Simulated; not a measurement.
# MgH2O2 (model structure): what the settings do to the optical spectrum

Aim: to see which settings the spectrum of MgH2O2 (model structure) depends on, and what each costs. The structure is a model built here, which may or may not match a known phase.

Main program and level: unnamed code; DFT, PBE, plane-wave PAW, default files, scalar-relativistic, independent-particle optical response without local fields.

Most raw output is cut from this account.

### 1. The starting structure

The cell holds 5 atoms: 1 Mg, 2 O and 2 H. Cell: a = 3.393 Å, b = 3.395 Å, c = 31.925 Å, α = 90.0°, β = 90.0°, γ = 120.1°. All Mn replaced by Mg in a single layer of MnH2O2. Vacuum lies along c. The height across the vacuum is the one that the program set for its solve, not the one typed.

### 2. Relaxation

Spectra hang on bond lengths, so the cell is first brought to its minimum.

This step: DFT, PBE, plane-wave PAW, default files, scalar-relativistic, relaxation.

input.yaml

```yaml
crystal:
  lattice:
    - [3.39315683, 0.0, 0.0]
    - [-1.70368151, 2.93707761, 0.0]
    - [0.0, 0.0, 20.04086868]
  atoms:
    - { symbol: Mg, position: [0.0, 0.0, 0.50009614] }
    - { symbol: O, position: [0.67354974, 0.3366134, 0.4463441] }
    - { symbol: O, position: [0.32186861, 0.67176714, 0.55531044] }
    - { symbol: H, position: [0.73522863, 0.40303933, 0.39863934] }
    - { symbol: H, position: [0.4177356, 0.76903388, 0.60136066] }
  periodic: [true, true, false]
kpoints:
  mp_grid: { grid: [9, 9, 1] }
scf:
  occupations: { method: fermi_dirac, width: 0.05 }
hamiltonian:
  xc: pbe
  pseudopotentials: { kind: paw }
output:
  forces: true
  stress: true
relax:
  f_tol: 0.02
  max_steps: 50
  cell: {}
```

The run is started by

```console
$ dft run input.yaml --threads 4 --pin off --max-ram 8192MiB --backend cpu --events-out ev --progress --plain --runs-dir out
```

The job ended after 17 s (4 threads of Intel Xeon Platinum 8488C (Sapphire Rapids), shared host; peak memory 0.69 GiB; 64 s of CPU time).

With the open boundary the program solves in a cell lengthened to 31.9 Å along the normal; volumes below are of that cell.

The steps of the relaxation:

```tsv
step	energy less that of the first step (eV)	largest force component (eV/Å)	volume (Å³)
1	0.0000	0.6544	318.17
2	-0.2294	0.6533	306.20
3	-0.3395	0.9646	285.05
4	-0.3556	0.0144	282.16
5*	-0.3426	0.0096	282.16
6	-0.3442	0.0062	280.50
7*	-0.3431	0.0059	280.50
```

Relaxation steps marked * repeat the geometry before them on a plane-wave basis chosen anew for their cell, so energy and pressure can jump there.

```tsv
cell as run	before	after	change
a (Å)	3.393	3.185	-6.1 %
b (Å)	3.395	3.185	-6.2 %
γ (°)	120.12	119.98	-0.1 %
```

The atoms that moved most (Å, along periodic axes as changes of fractional coordinates times the final cell, across vacuum about the mean position):

```tsv
atom	dx	dy	dz	length
H5	-0.068	-0.182	-0.026	0.196
O3	0.081	0.085	-0.067	0.136
H4	-0.070	-0.093	0.040	0.123
Mg1	0.037	0.099	0.005	0.106
O2	0.020	0.090	0.048	0.104
```

The relaxed structure:

```cif
data_structure
_symmetry_space_group_name_H-M 'P 1'
_symmetry_Int_Tables_number 1
_cell_length_a 3.1848
_cell_length_b 3.1849
_cell_length_c 31.9254
_cell_angle_alpha 90.000
_cell_angle_beta 90.000
_cell_angle_gamma 119.978
_cell_volume 280.50
loop_
_atom_site_label
_atom_site_type_symbol
_atom_site_fract_x
_atom_site_fract_y
_atom_site_fract_z
_atom_site_occupancy
Mg1 Mg 0.02958 0.03597 0.31409 1
O2 O 0.69625 0.36929 0.28170 1
O3 O 0.36292 0.70265 0.34648 1
H4 H 0.69632 0.36943 0.25150 1
H5 H 0.36332 0.70311 0.37668 1
```

The relaxation ends with a largest force component of 0.0059 eV/Å.

### 3. Spectrum

The spectrum is a sum over vertical transitions between filled and empty bands at the fixed density, so many empty bands are needed.

This step: DFT, PBE, plane-wave PAW, default files, scalar-relativistic, independent-particle optical response without local fields.

input.yaml

```yaml
crystal:
  lattice:
    - [3.1847597538, 0.0044269453, 0.0]
    - [-1.5952148089, 2.7565940261, 0.0]
    - [0.0, 0.0, 31.9254227055]
  atoms:
    - { symbol: Mg, position: [0.0295796916, 0.0359700274, 0.3140895624] }
    - { symbol: O, position: [0.6962490222, 0.3692907941, 0.2816970233] }
    - { symbol: O, position: [0.3629163865, 0.7026517577, 0.346482746] }
    - { symbol: H, position: [0.6963193654, 0.3694333122, 0.2515031617] }
    - { symbol: H, position: [0.3633181144, 0.7031078586, 0.3766767787] }
  periodic: [true, true, false]
kpoints:
  mp_grid: { grid: [10, 10, 1] }
scf:
  occupations: { method: fixed }
hamiltonian:
  xc: pbe
  pseudopotentials: { kind: paw }
output:
  optics:
    e_range: [0, 20]
    de: 0.05
    sigma: 0.15
    nscf_kmesh: { grid: [14, 14, 1] }
    bands: { spectra_wanted_up_to: 20 }
```

Elapsed: 77 s, on 4 threads; peak memory 2.5 GiB; 5 min of CPU time.

This step gave:

```
static polarisability along x                         : 0.6332 Å
onset (0.5 % absorbance, or the direct gap if higher) : 3.364 eV
strongest absorbance peak                             : 12.29 eV
peak absorbance                                       : 11.76 %
least direct gap on the mesh                          : 3.364 eV
bands summed                                          : 92
spectra valid up to                                   : 26.68 eV
program's estimate of the k-sum error in Im epsilon   : 0.1 %
electrons in the f-sum                                : 10.37
```

The absorbance of the free sheet, E ∥ x or y has structure finer than the step of the table below, so its rows give means over 1 eV, whole bins alone (the curve runs from 0 to 20 eV). Peaks (eV: height): 12.3: 11.8, 14.1: 8.42, 15.0: 6.24, 17.8: 7.82.

Absorbance of the free sheet, E ∥ x or y against photon energy; means over each step:

```tsv
photon energy (eV)	absorbance of the free sheet, E ∥ x or y (%)
2	0
3	0.143
4	0.739
5	0.652
6	0.790
7	1.17
8	1.64
9	2.26
10	3.48
11	4.47
12	8.92
13	8.37
14	6.52
15	5.74
16	5.28
17	4.34
18	6.98
19	5.39
```

### 4. Line width, 0.03 eV

Only the lines' width or shape changes, not the transitions.

input.yaml, as its differences from that of step 3:

```diff
@@ -23,3 +23,3 @@
     de: 0.05
-    sigma: 0.15
+    sigma: 0.03
     nscf_kmesh: { grid: [14, 14, 1] }
```

Elapsed: 82 s, on 4 threads; peak memory 2.4 GiB.

Read-outs, printed or worked out from the files:

| Quantity | Value |
| --- | --- |
| static polarisability along x | 0.6337 Å |
| onset (0.5 % absorbance, or the direct gap if higher) | 3.365 eV |
| strongest absorbance peak | 12.24 eV |
| peak absorbance | 12.65 % |
| bands summed | 90 |
| spectra valid up to | 26.74 eV |
| program's estimate of the k-sum error in Im epsilon | 0.09 % |
| electrons in the f-sum | 10.22 |

The static polarisability hardly moves (0.6332 to 0.6337 Å), the least direct gap stays at 3.36 eV, the onset stays at 3.36 eV and the strongest peak goes from 12.3 to 12.2 eV, at about the same cost.

### 5. Functional PBEsol

The cell stays as it is, so only the potential changes with the functional.

This step: DFT, PBEsol, plane-wave PAW, default files, scalar-relativistic, independent-particle optical response without local fields.

input.yaml, as its differences from that of step 4:

```diff
@@ -17,3 +17,3 @@
 hamiltonian:
-  xc: pbe
+  xc: pbesol
   pseudopotentials: { kind: paw }
@@ -23,3 +23,3 @@
     de: 0.05
-    sigma: 0.03
+    sigma: 0.15
     nscf_kmesh: { grid: [14, 14, 1] }
```

The job ended after 78 s (4 threads; peak memory 2.5 GiB).

Read-outs, printed or worked out from the files:

```
static polarisability along x                         : 0.6497 Å
onset (0.5 % absorbance, or the direct gap if higher) : 3.417 eV
strongest absorbance peak                             : 12.12 eV
peak absorbance                                       : 11.72 %
least direct gap on the mesh                          : 3.417 eV
bands summed                                          : 92
spectra valid up to                                   : 26.67 eV
electrons in the f-sum                                : 10.42
```

The absorbance of the free sheet has structure finer than the step of the table below, so its rows give means over 1 eV, whole bins alone (the curve runs from 0 to 20 eV). Peaks (eV: height): base run 12.3: 11.8, 14.1: 8.42, 15.0: 6.24, 17.8: 7.82; functional PBEsol 12.1: 11.7, 14.0: 8.64, 14.9: 6.19, 17.6: 7.80.

The runs together. Absorbance of the free sheet against photon energy; means over each step:

```tsv
photon energy (eV)	base run (%)	functional PBEsol (%)
2	0	0
3	0.143	0.104
4	0.739	0.784
5	0.652	0.721
6	0.790	0.865
7	1.17	1.26
8	1.64	1.78
9	2.26	2.46
10	3.48	3.68
11	4.47	4.66
12	8.92	9.62
13	8.37	7.97
14	6.52	6.53
15	5.74	5.80
16	5.28	5.07
17	4.34	4.58
18	6.98	7.02
19	5.39	5.28
```

The static polarisability goes from 0.633 to 0.650 Å, the least direct gap goes from 3.36 to 3.42 eV, the onset goes from 3.36 to 3.42 eV and the strongest peak goes from 12.3 to 12.1 eV, at about the same cost.

### 6. One more variant

In this try the input is made faulty on purpose, to show what that does.

This step: DFT, PBE, plane-wave PAW, default files, scalar-relativistic, independent-particle optical response without local fields.

input.yaml, as its differences from that of step 5:

```diff
@@ -16,4 +16,5 @@
   occupations: { method: fixed }
+  max_iter: 60
 hamiltonian:
-  xc: pbesol
+  xc: pbe
   pseudopotentials: { kind: paw }
@@ -26 +27,3 @@
     bands: { spectra_wanted_up_to: 20 }
+basis:
+  ecutwfc: 90
```

Elapsed: 13 s, on 4 threads; peak memory 0.9 GiB.

The run finished. A setting was moved off its sound value on purpose, so it serves as a test and not as the result.

The fault put into the input: a cutoff far too low (basis = {"ecutwfc": 90}).

The cure is to go back to the base run's input.

The static polarisability goes from 0.633 to 0.989 Å, the least direct gap goes from 3.36 to 2.68 eV, the onset goes from 3.36 to 2.68 eV and the strongest peak, at 12.3 eV before, now lies at 14.7 eV, in 17 % of the base run's time.

The absorbance of the free sheet has structure finer than the step of the table below, so its rows give means over 0.5 eV, whole bins alone (the curve runs from 0 to 20 eV). Peaks (eV: height): sound run 12.30: 11.8, 14.10: 8.42, 15.00: 6.24, 17.80: 7.82; this run 7.20: 5.43, 10.00: 8.06, 13.20: 10.4, 14.75: 13.1.

The runs together. Absorbance of the free sheet against photon energy; means over each step:

```tsv
photon energy (eV)	sound run (%)	this run (%)
2.0	0	0
2.5	0	0.348
3.0	0.0164	1.47
3.5	0.710	1.40
4.0	0.692	1.16
4.5	0.687	1.19
5.0	0.653	1.52
5.5	0.709	1.99
6.0	0.782	2.25
6.5	0.911	3.15
7.0	1.20	4.10
7.5	1.36	4.44
8.0	1.69	2.96
8.5	1.67	2.77
9.0	2.32	3.08
9.5	2.80	5.78
10.0	3.53	7.21
10.5	4.08	4.81
11.0	4.38	3.72
11.5	5.46	3.33
12.0	9.14	4.97
12.5	11.1	7.35
13.0	8.19	9.42
13.5	6.33	9.14
14.0	7.24	9.61
14.5	5.25	10.7
15.0	6.05	10.3
15.5	5.75	7.49
16.0	5.43	6.83
16.5	4.52	7.44
17.0	4.22	5.22
17.5	5.61	4.25
18.0	7.32	4.03
18.5	6.00	3.93
19.0	5.38	4.42
19.5	5.09	4.59
```

### 7. Scissors of 0.8 eV

The gap is opened by hand; the transitions move up and the static response falls.

input.yaml, as its differences from that of step 6:

```diff
@@ -16,3 +16,2 @@
   occupations: { method: fixed }
-  max_iter: 60
 hamiltonian:
@@ -25,5 +24,4 @@
     sigma: 0.15
+    scissors: 0.8
     nscf_kmesh: { grid: [14, 14, 1] }
     bands: { spectra_wanted_up_to: 20 }
-basis:
-  ecutwfc: 90
```

It took 73 s on 4 threads; peak memory 2.4 GiB.

This step gave:

| Quantity | Value |
| --- | --- |
| static polarisability along x | 0.5874 Å |
| onset (0.5 % absorbance, or the direct gap if higher) | 4.164 eV |
| strongest absorbance peak | 13.09 eV |
| peak absorbance | 12.42 % |
| least direct gap on the mesh | 4.164 eV |
| bands summed | 87 |
| spectra valid up to | 26.87 eV |
| program's estimate of the k-sum error in Im epsilon | 0.1 % |
| electrons in the f-sum | 9.894 |

The absorbance of the free sheet has structure finer than the step of the table below, so its rows give means over 0.5 eV, whole bins alone (the curve runs from 0 to 20 eV). Peaks (eV: height): base run 12.30: 11.8, 14.10: 8.42, 15.00: 6.24, 17.80: 7.82; scissors of 0.8 eV 13.10: 12.4, 14.90: 8.85, 15.80: 6.55, 18.60: 8.14.

The runs together. The absorbance of the free sheet by photon energy; means over each step:

```tsv
photon energy (eV)	base run (%)	scissors of 0.8 eV (%)
2.5	0	0
3.0	0.0164	0
3.5	0.710	0
4.0	0.692	0.250
4.5	0.687	1.00
5.0	0.653	0.791
5.5	0.709	0.801
6.0	0.782	0.719
6.5	0.911	0.900
7.0	1.20	0.874
7.5	1.36	1.21
8.0	1.69	1.33
8.5	1.67	1.66
9.0	2.32	1.90
9.5	2.80	2.01
10.0	3.53	2.78
10.5	4.08	3.19
11.0	4.38	4.17
11.5	5.46	4.42
12.0	9.14	5.03
12.5	11.1	6.89
13.0	8.19	11.4
13.5	6.33	10.6
14.0	7.24	7.55
14.5	5.25	6.62
15.0	6.05	7.31
15.5	5.75	5.73
16.0	5.43	6.22
16.5	4.52	5.96
17.0	4.22	5.24
17.5	5.61	4.65
18.0	7.32	4.35
18.5	6.00	7.33
19.0	5.38	7.07
19.5	5.09	5.76
```

The static polarisability goes from 0.633 to 0.587 Å, the least direct gap goes from 3.36 to 4.16 eV, the onset goes from 3.36 to 4.16 eV and the strongest peak goes from 12.3 to 13.1 eV, at about the same cost.

### 8. Uniaxial strain, x -4.0 %

How does the response follow a deformation of the cell?

input.yaml, as its differences from that of step 7:

```diff
@@ -2,4 +2,4 @@
   lattice:
-    - [3.1847597538, 0.0044269453, 0.0]
-    - [-1.5952148089, 2.7565940261, 0.0]
+    - [3.0573693636, 0.0044269453, 0.0]
+    - [-1.5314062166, 2.7565940261, 0.0]
     - [0.0, 0.0, 31.9254227055]
@@ -24,3 +24,2 @@
     sigma: 0.15
-    scissors: 0.8
     nscf_kmesh: { grid: [14, 14, 1] }
```

It took 73 s on 4 threads; peak memory 2.4 GiB; 4.8 min of CPU time.

Numbers from this step:

| Property | Result |
| --- | --- |
| static polarisability along x | 0.6289 Å |
| onset (0.5 % absorbance, or the direct gap if higher) | 3.215 eV |
| strongest absorbance peak | 12.79 eV |
| peak absorbance | 12.02 % |
| least direct gap on the mesh | 3.199 eV |
| bands summed | 90 |
| spectra valid up to | 27.03 eV |
| program's estimate of the k-sum error in Im epsilon | 0.08 % |
| electrons in the f-sum | 10.27 |

The atoms keep their fractional positions in the strained cell; they aren't relaxed.

The static polarisability goes from 0.633 to 0.629 Å, the least direct gap goes from 3.36 to 3.20 eV, the onset goes from 3.36 to 3.21 eV and the strongest peak goes from 12.3 to 12.8 eV, at about the same cost.

### 9. Cost and result

Missteps, static runs and runs along another axis are left out of this table.

Times are for 4 threads of Intel Xeon Platinum 8488C (Sapphire Rapids), shared host. Results by setting:

```tsv
no.	run	static polarisability along x (Å)	least direct gap on the mesh (eV)	onset (0.5 % absorbance, or the direct gap if higher) (eV)	strongest absorbance peak (eV)	time	memory (GiB)
1	spectrum	0.6332	3.364	3.364	12.29	77 s	2.5
2	line width, 0.03 eV	0.6337	3.364	3.365	12.24	82 s	2.4
3	functional PBEsol	0.6497	3.417	3.417	12.12	78 s	2.5
4	scissors of 0.8 eV	0.5874	4.164	4.164	13.09	73 s	2.4
5	uniaxial strain, x -4.0 %	0.6289	3.199	3.215	12.79	73 s	2.4
```

### 10. Outcome

| Item | Value |
| --- | --- |
| static polarisability along x | 0.633 Å |
| onset (0.5 % absorbance, or the direct gap if higher) | 3.36 eV |
| strongest absorbance peak | 12.3 eV |
| peak absorbance | 11.8 % |

**Reading.** The static polarisability, missteps apart, moves most in “scissors of 0.8 eV” (-7 %) and “functional PBEsol” (+3 %). It changes by under 1 % in “uniaxial strain, x -4.0 %” and “line width, 0.03 eV”. In the base run the highest peak of the absorbance is 11.8 % of normally incident light, at 12.29 eV (E ∥ x, up to 20 eV). Across the runs of step 9 the static polarisability along x runs from 0.587 Å (scissors of 0.8 eV) to 0.650 Å (functional PBEsol). Excitons and phonon-assisted transitions are missing, and so are local fields; PBE gaps are as a rule too small, which pulls the onset down and the polarisability up. In the base run ε includes the program's bounded estimate of what the bands above those summed add. In the base run the cell is 31.9 Å high, and the in-plane polarisability is (ε − 1) times that height over 4π; a run in another cell uses its own height.

[Logs are printed without paths, hosts, clocks, repeated set-up lines and the standing remarks that a program may print on its own settings, such as how far it seeks lower states.]

[Hosts, paths, dates, database ids (printed as entryN), source tags and the programs' standing remarks are cut or masked in the printed files.]
